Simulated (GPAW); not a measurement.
# Calculated records

## GaP (P6_3mc): one start, several treatments of the self-energy

The structure is hexagonal, space group P6_3mc (No. 186). Conventional cell: a = 3.842 Å, b = 3.842 Å, c = 6.333 Å, α = 90.00°, β = 90.00°, γ = 120.00°. Nearest to Ga lie 4 P at 2.36 to 2.37 Å. Nearest to P lie 4 Ga at 2.36 to 2.37 Å. Farther neighbours are not listed.

```
Ga P
1.0
     3.84172    0.00000    0.00000
    -1.92086    3.32703    0.00000
     0.00000    0.00000    6.33293
Ga P
2 2
Direct
  0.66667 0.33333 0.50005
  0.33333 0.66667 0.00005
  0.66667 0.33333 0.87395
  0.33333 0.66667 0.37395
```

```
method                                  : DFT, LDA, plane waves, PAW (and 3 further levels or steps)
program                                 : GPAW 26.7.0
settings of one run                     : cutoff 450 eV, GPAW PAW setups 1.2.1 data release, 3×3×2 k-mesh, nbands 529
cost                                    : 6 runs, 7.4 min in all on 4 MPI ranks of Arm Neoverse V2, shared host (the runs of this entry)
notes                                   : The cell and positions are those that the Materials Project relaxed with its own functionals (PBE, PBE+U or r2SCAN), kept fixed. This is not the form that GaP usually takes at ambient conditions. Limits: no spin-orbit coupling. Bands and cutoff are finite, so the gap is not at the basis limit. The miss can reach some tenths of an eV and take either sign; the mesh is an error of its own. The 3×3×2 mesh is coarse for this cell, which bears on the long-range parts of exchange and screening.
G0W0, Godby-Needs plasmon pole          : 2.360 eV
one-shot HSE06                          : 2.309 eV
G0W0, extrapolated in the cutoff        : 2.440 eV
one-shot PBE0                           : 3.020 eV
G0W0, full frequency, Hilbert transform : 2.386 eV
known limits                            : not at the basis limit; no spin-orbit coupling; coarse k mesh
```

One-shot HSE06: −0.051 eV against G0W0, Godby-Needs plasmon pole. G0W0, extrapolated in the cutoff: +0.081 eV against G0W0, Godby-Needs plasmon pole, at other bands or cutoff, so not like for like.

[Paths, hosts, dates, memory and timing lines, banners, echoed tables and standing remarks are left out of the program output.]

[Logs are printed without paths, hosts, clocks, repeated set-up lines and the standing remarks that a program may print on its own settings, such as how far it seeks lower states.]

[Runs of the session that timed out or met a known fault of the program may be left out.]

[Hosts, paths, dates, database ids (printed as entryN), source tags and the programs' standing remarks are cut or masked in the printed files.]
